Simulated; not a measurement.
# Charge state +3 of Si_i (6-fold void) in SiO2 (P3_221), part 2 of 4

Wanted: the geometry of Si_i (6-fold void) at charge +3 in SiO2 (P3_221), and the states that it brings. We take a cell of 72 host atoms with 1 Si put in.

Plane-wave PAW DFT, PBEsol, HSE06 and PBE0; relaxation and single points of a defect supercell at fixed charge in a uniform background.

So far: Starting point; Geometry, PBEsol.

### 2. Geometry, PBEsol (continued)

Level of this step: plane-wave PAW DFT, PBEsol; relaxation of all atoms of a supercell at fixed charge in a uniform background; PAW set soft_1.

Step by step:

| step | energy less that of the first step (eV) | largest force component (eV/Å) |
| --- | --- | --- |
| 1 | 0.0000 | 5.7178 |
| 2 | -2.5908 | 3.5992 |
| 3 | -4.6035 | 1.3169 |
| 4 | -5.4022 | 1.2181 |
| 5 | -5.6937 | 0.6793 |
| 6 | -5.9693 | 0.5091 |
| 7 | -6.1204 | 0.5422 |
| 8 | -6.1549 | 0.2517 |
| 9 | -6.2175 | 0.3791 |
| 10 | -6.2467 | 0.3013 |
| 11 | -6.1573 | 1.3033 |
| 12 | -6.2621 | 0.2697 |
| 13 | -6.2659 | 0.1996 |
| 14 | -6.2744 | 0.0916 |
| 15 | -6.2751 | 0.0969 |
| 16 | -6.2757 | 0.0470 |
| 17 | -6.2756 | 0.0437 |
| 18 | -6.2757 | 0.0469 |
| 19 | -6.2756 | 0.0440 |
| 20 | -6.2763 | 0.0224 |
| 21 | -6.2763 | 0.0145 |

Relaxation steps 11, 17, 19 were tried and not accepted.

The atoms that moved most (Å, from the sites as typed, ahead of the random displacement, the mean shift of all atoms taken out):

| atom | dx | dy | dz | length |
| --- | --- | --- | --- | --- |
| Si73 | 0.603 | -0.408 | -0.114 | 0.737 |
| O40 | 0.295 | -0.217 | 0.174 | 0.405 |
| O9 | 0.224 | 0.071 | 0.278 | 0.364 |
| O8 | -0.193 | 0.072 | 0.251 | 0.325 |
| O43 | -0.271 | -0.123 | 0.072 | 0.306 |
| O53 | 0.134 | -0.235 | -0.054 | 0.275 |
| O23 | 0.205 | 0.103 | -0.084 | 0.244 |
| O45 | -0.194 | 0.126 | 0.045 | 0.236 |

The largest force component ends at 0.0145 eV/Å, within the tolerance of 0.02 eV/Å. The energy fell by 6.28 eV, counted from the randomly displaced start.

Neighbours of Si73 at the end:

| atom | distance (Å) |
| --- | --- |
| O43 | 1.732 |
| O9 | 1.809 |
| O23 | 1.859 |
| O40 | 2.177 |
| Si3 | 2.522 |
| O17 | 2.646 |
| O51 | 2.653 |
| Si47 | 2.714 |

Among the atoms that came to bonding distance: O43–Si73 1.73 Å (from 2.63).

### 3. Relaxation, HSE06

A change of functional changes the forces, most of all where a carrier localises, so the structure is relaxed again under HSE06.

The sampling is now the zone centre alone.

qp3_M1.hrelax/input.yaml

```yaml
crystal:
  checkpoint: "../qp3_M1.relax_smeared.run"
  host: checkpoint
total_charge: 3
basis:
  ecutwfc: 420
  xc_grid: 2
hamiltonian:
  xc: hse06
  pseudopotentials: { kind: paw, paw: { folder: soft_1 } }
kpoints:
  mp_grid: { grid: [1, 1, 1] }
magnetization:
  spin_polarized: true
  initial_magnetization: 1
  spin_locking: { lock_magnetization: hard }
scf:
  occupations: { method: fermi_dirac, width: 0.01 }
  max_iter: 100
output:
  forces: true
  charged_corrections:
    epsilon: [2.49, 2.49, 2.52]
    static_epsilon: [4.63, 4.63, 4.85]
    defect_position: [0.463281, 0.173531, 0.405135]
relax:
  f_tol: 0.03
  max_steps: 40
  escape_saddle: false
checkpoint:
  read: "../qp3_M1.relax_smeared.run"
  write: "../qp3_M1.hrelax.run"
  compress: false
  write_wavefunctions: true
  write_every: 100000
```

Command:

```console
> dft run input.yaml --threads 8 --pin off --max-ram 18841MiB --backend cpu --events-out ev --progress --plain --runs-dir out
```

Numbers of over 12 decimals in the logs are rounded to 6 here.

The log of the run:

```text
[...]
Warning: checkpoint.read: hamiltonian.xc differs: saved pbesol, current hse06; the SCF iterates under this deck's functional from the saved state
crystal.checkpoint: the structure is that of <dir>, a `relax` run, at its step 21: its result, under pbesol at a charge of 3 e; 73 atoms read, 0 with a starting moment; this deck's functional is hse06; crystal.structure_sha256 for this input is
exact exchange: scf.exx.singularity resolves to wigner_seitz, which cuts the screened interaction at the faces of the exchange supercell's Wigner-Seitz cell, so that each pair interacts once, at the shortest of its separations (the periodic images that this [...]
[...]
Crystal: 73 atoms, lattice volume = 923.038 Å³
Basis set: ecut = 420 eV, 18049 PW (Γ), exchange–correlation on 144×144×150 points (8 copies of the dense FFT grid, shifted against one another)
Bands: 266, of which v1, the nominal top of the filled ones, is band 193 counted from 1 (192 counted from 0)
Symmetry: 1 space group operations
[...]
k-points: 1
[...]
Starting moments: Σ|m| = 1 μB on 73 of 73 sites; this step starts from the density that it was given
[...]
iter 1 solved again at ethr=2.57e-4 eV; its pass at ethr=1.00e-1 eV (dr2=9.90e-1 eV) is discarded
[...]
SCF iter   2: F=—  HF=-43224.713015 eV  |F-HF|=—  |Δ(HF+E_count)|=   2.76e-1  Δρ=1.00e-3 (↑1.00e-3 ↓1.00e-3)  dr2=3.33e-2  dr2_m=3.51e-5  M=1.000 μB ∫|m|=1.051 μB  β_m=0.33  ethr=1.35e-5  ⟨swp⟩=8.5  Hψ=2880  notcnv=0  defer=4
eigensolver tolerance schedule: the retry pair's looser diagonalisation over-reported the residual by 0.56 of it (diagonalisation noise at 0.61 of the residual, at the tolerance the schedule requests for it); [...]
SCF iter   3: F=—  HF=-43224.704876 eV  |F-HF|=—  |Δ(HF+E_count)|=   8.14e-3  Δρ=2.83e-4 (↑2.83e-4 ↓2.81e-4)  dr2=1.41e-3  dr2_m=1.57e-5  M=1.000 μB ∫|m|=1.051 μB  β_m=0.52  ethr=8.64e-6  ⟨swp⟩=19.0  Hψ=1378  notcnv=1  defer=1
[...]
SCF iter   8: F=-43224.704595 eV  HF=-43224.704595 eV  |F-HF|=6.58e-9  |Δ(HF+E_count)|=   1.07e-7  Δρ=1.93e-6 (↑1.93e-6 ↓1.89e-6)  dr2=5.46e-8  dr2_m=8.54e-9  M=1.000 μB ∫|m|=1.052 μB  ethr=1.91e-10  ⟨swp⟩=5.5  Hψ=1038  notcnv=0  defer=2
SCF 1 converged in 8 iterations: F = -43224.704595 eV  dr2 = 5.46e-8
[...]
Exchange kernel: α = 0.2500, screened, ω = 0.2079 Å⁻¹, Wigner–Seitz truncation, v(0) = 894.8054 eV·Å³, q-mesh 1×1×1, nearest image of the exchange supercell L = 9.90 Å, pair-density grid 45×45×54, without the augmentation charges, whose exchange is taken in [...]
Frozen-core exchange: fock
[...]
SCF iter   6: F=-43232.703108 eV  HF=-43232.703120 eV  |F-HF|=1.21e-5  |Δ(HF+E_count)|=   2.96e-4  Δρ=3.40e-5 (↑3.35e-5 ↓3.40e-5)  dr2=1.99e-5  dr2_m=5.60e-7  M=1.000 μB ∫|m|=1.077 μB  ethr=2.38e-7  ⟨swp⟩=11.5  Hψ=1370  notcnv=0  defer=6
SCF 2 stopped early in 6 iterations: F = -43232.703108 eV  dr2 = 1.99e-5
  Residual-converged pass: ⟨swp⟩=4.5  Hψ=1596  notcnv=0  max |occ|·‖R‖ = 5.7e-6 eV (tolerance 6.7e-6 eV)  dr2=1.99e-5  dr2_m=5.73e-7  dr2_onsite=1.81e-6  max |Δocc| = 0.0e0
hybrid outer 1: dexx = +1.446e-1 eV, tail = 1.84e-4 eV
SCF iter   1: F=—  HF=-43232.701953 eV  |F-HF|=—  |Δ(HF+E_count)|=         —  Δρ=1.51e-5 (↑1.51e-5 ↓1.50e-5)  dr2=1.99e-6  dr2_m=1.37e-7  M=1.000 μB ∫|m|=1.077 μB  β_m=0.30  ethr=2.39e-7  ⟨swp⟩=12.5  Hψ=1591  notcnv=0
[...]
SCF iter   4: F=-43232.701958 eV  HF=-43232.701958 eV  |F-HF|=3.46e-8  |Δ(HF+E_count)|=   3.38e-7  Δρ=1.91e-6 (↑1.91e-6 ↓1.86e-6)  dr2=6.14e-8  dr2_m=3.98e-9  M=1.000 μB ∫|m|=1.077 μB  ethr=8.28e-11  ⟨swp⟩=5.5  Hψ=1269  notcnv=0  defer=8
SCF 3 converged in 4 iterations: F = -43232.701958 eV  dr2 = 6.14e-8
[...]
hybrid outer 2: dexx = +2.380e-6 eV, tail = 1.69e-7 eV, Δε = 1.46e-3 eV (about 4.90e-5 eV left of the loop's levels), ΔF = 3.32e-3 eV/Å (tail 5.26e-4)
this state was not tested for a lower state beside it, because the functional holds exact exchange (a hybrid, or Hartree-Fock), whose exchange loop this test does not read (fock_operator); [...]
relax step   1: F+E_penalty+E_count = -43232.70195849 eV  Δ(F+E_penalty+E_count) = +0.000e0 eV  max|allowed force component| = 4.135e-1 eV/Å  Δτ_max = 0.0000 Å  (18 SCF iters, accepted)
[...]
relax step   2: F+E_penalty+E_count = -43232.77864712 eV  Δ(F+E_penalty+E_count) = -7.669e-2 eV  max|allowed force component| = 3.313e-1 eV/Å  Δτ_max = 0.0178 Å  (7 SCF iters, dr2 threshold 1.07e-5 eV, accepted)
relax step   3: F+E_penalty+E_count = -43232.85989266 eV  Δ(F+E_penalty+E_count) = -8.125e-2 eV  max|allowed force component| = 7.371e-1 eV/Å  Δτ_max = 0.0674 Å  (10 SCF iters, dr2 threshold 6.86e-6 eV, accepted)
relax step   4: F+E_penalty+E_count = -43232.92787323 eV  Δ(F+E_penalty+E_count) = -6.798e-2 eV  max|allowed force component| = 4.604e-1 eV/Å  Δτ_max = 0.2000 Å  (10 SCF iters, dr2 threshold 1.00e-4 eV, accepted)
relax step   5: F+E_penalty+E_count = -43232.91668112 eV  Δ(F+E_penalty+E_count) = +1.119e-2 eV  max|allowed force component| = 6.440e-1 eV/Å  Δτ_max = 0.2000 Å  (12 SCF iters, dr2 threshold 8.27e-5 eV, rejected (line search))
relax step   6: F+E_penalty+E_count = -43232.98577465 eV  Δ(F+E_penalty+E_count) = -5.790e-2 eV  max|allowed force component| = 2.500e-1 eV/Å  Δτ_max = 0.1000 Å  (14 SCF iters, accepted)
relax step   7: F+E_penalty+E_count = -43232.98965849 eV  Δ(F+E_penalty+E_count) = -3.884e-3 eV  max|allowed force component| = 2.013e-1 eV/Å  Δτ_max = 0.1000 Å  (10 SCF iters, dr2 threshold 1.84e-5 eV, accepted)
relax step   8: F+E_penalty+E_count = -43232.99397052 eV  Δ(F+E_penalty+E_count) = -4.312e-3 eV  max|allowed force component| = 5.410e-2 eV/Å  Δτ_max = 0.0677 Å  (10 SCF iters, dr2 threshold 1.19e-5 eV, accepted)
[...]
relax step   9: F+E_penalty+E_count = -43232.99573271 eV  Δ(F+E_penalty+E_count) = -1.762e-3 eV  max|allowed force component| = 2.516e-2 eV/Å  Δτ_max = 0.0405 Å  (10 SCF iters, accepted)
hybrid SCF converged: 2 outer / 10 inner (+0 warm-up), last move |dexx| = 1.50e-5 eV, tail = 1.52e-7 eV
Magnetization: 1.0000 μB (193.0000 up, 192.0000 down)
Absolute magnetization: 1.0720 μB (∫|ρ↑−ρ↓|, with the PAW one-centre terms)
[...]
Per-site moments (μB) at R_I (Å): [(2.1756067041185378e-5, 0.660655), (1.7446662422370336e-5, 0.660386), (-0.000301708, 0.634476), [... 70 left out ...]
Free energy (F): -43232.995733 eV
[...]
Internal energy: -43232.995733 eV  (E = F + TS)
E sigma→0 (E₀):  -43232.995733 eV
Fermi energy:    4.352069 (↑ 5.602366, ↓ 3.656732) eV
[...]
--- Forces (eV/Å), atoms counted from 1 ---
  atom   1  Si     0.00588765     0.00121877    -0.00321573
  atom   2  Si    -0.00303979    -0.00285661     0.00312854
  atom   3  Si    -0.02209567    -0.01671219    -0.00697566
  [... 3 atoms left out ...]
  atom   7  O      0.00358474     0.00050398     0.00121249
  [... 1 atom left out ...]
  atom   9  O     -0.00004011     0.01499869     0.00049525
  [... 7 atoms left out ...]
  atom  17  O      0.00219850     0.00015756     0.00199529
  [... 5 atoms left out ...]
  atom  23  O      0.00319400     0.00724846     0.00926995
  [... 13 atoms left out ...]
  atom  37  Si     0.00222894     0.00480626    -0.00290546
  [... 2 atoms left out ...]
  atom  40  O      0.00246002    -0.00776592     0.00195443
  [... 2 atoms left out ...]
  atom  43  O     -0.01181993     0.01423337     0.00962349
  [... 7 atoms left out ...]
  atom  51  O     -0.01568798    -0.00723877    -0.00424809
  [... 21 atoms left out ...]
  atom  73  Si     0.02515989    -0.00441635     0.00116217
  max |Σ_I F_I| component: 9.79e-4 eV/Å
[...]
--- Band table (eV) ---
[...]
guard bands above this table: 25 of the run's 266 bands. The solve was not asked for them (output.publish_guard_bands: true or output.eigenvalues: true publishes all)
--- Relaxed structure (9 steps of the walk, 8 accepted, 0 SCFs on fresh bases) ---
  F+E_penalty+E_count = -43232.99573271 eV   max|allowed force component| = 2.516e-2 eV/Å
  atoms:
    - { symbol: Si, position: [-0.006833, 0.245244, 0.164498] }
    - { symbol: Si, position: [0.249325, 0.260959, 0.002218] }
    - { symbol: Si, position: [0.221153, -0.003680, 0.330839] }
    [... 3 atoms left out ...]
    - { symbol: O, position: [0.199244, 0.123930, 0.397900] }
    [... 1 atom left out ...]
    - { symbol: O, position: [0.402684, 0.089945, 0.259480] }
    [... 7 atoms left out ...]
    - { symbol: O, position: [0.422148, 0.287375, 0.557045] }
    [... 5 atoms left out ...]
    - { symbol: O, position: [0.318147, 0.933640, 0.431311] }
    [... 13 atoms left out ...]
    - { symbol: Si, position: [0.511524, 0.255350, 0.163226] }
    [... 2 atoms left out ...]
    - { symbol: O, position: [0.585317, 0.374639, 0.275925] }
    [... 2 atoms left out ...]
    - { symbol: O, position: [0.669725, 0.112651, 0.402115] }
    [... 7 atoms left out ...]
    - { symbol: O, position: [0.630893, 0.213196, 0.608361] }
    [... 21 atoms left out ...]
    - { symbol: Si, position: [0.494389, 0.100528, 0.400909] }
```

Wall time 12 min (8 threads of Arm Neoverse V2, shared host); peak memory 2.6 GiB.

Step by step:

| step | energy less that of the first step (eV) | largest force component (eV/Å) |
| --- | --- | --- |
| 1 | 0.0000 | 0.4135 |
| 2 | -0.0767 | 0.3313 |
| 3 | -0.1579 | 0.7371 |
| 4 | -0.2259 | 0.4604 |
| 5 | -0.2147 | 0.6440 |
| 6 | -0.2838 | 0.2500 |
| 7 | -0.2877 | 0.2013 |
| 8 | -0.2920 | 0.0541 |
| 9 | -0.2938 | 0.0252 |

Relaxation step 5 was tried and not accepted.

The atoms that moved most (Å):

| atom | dx | dy | dz | length |
| --- | --- | --- | --- | --- |
| O40 | -0.207 | 0.281 | -0.156 | 0.382 |
| Si73 | 0.071 | -0.222 | 0.065 | 0.242 |
| O8 | -0.003 | -0.161 | -0.064 | 0.173 |
| O41 | -0.116 | -0.066 | -0.079 | 0.155 |
| O22 | 0.038 | 0.107 | -0.088 | 0.144 |
| O63 | 0.063 | 0.094 | 0.065 | 0.130 |
| O9 | 0.052 | 0.071 | 0.083 | 0.121 |
| O42 | 0.013 | 0.067 | 0.093 | 0.116 |

The largest force component ends at 0.0252 eV/Å, within the tolerance of 0.03 eV/Å. The energy fell by 0.29 eV.

Neighbours of Si73 at the end:

| atom | distance (Å) |
| --- | --- |
| O43 | 1.678 |
| O23 | 1.732 |
| O9 | 1.763 |
| Si3 | 2.484 |
| O51 | 2.580 |
| Si47 | 2.704 |
| O40 | 2.753 |
| O17 | 2.853 |

[end of part 2 of 4]

[Logs are printed without paths, hosts, clocks, repeated set-up lines and the standing remarks that a program may print on its own settings, such as how far it seeks lower states.]

[Hosts, paths, dates, database ids (printed as entryN), source tags and the programs' standing remarks are cut or masked in the printed files.]

[A defect's name tells the site on which it was built; relaxed atoms can leave that site.]

[For some hosts the program warned that the k-mesh of the response run may be too coarse for force constants and the static dielectric constant; such warnings are not shown here.]
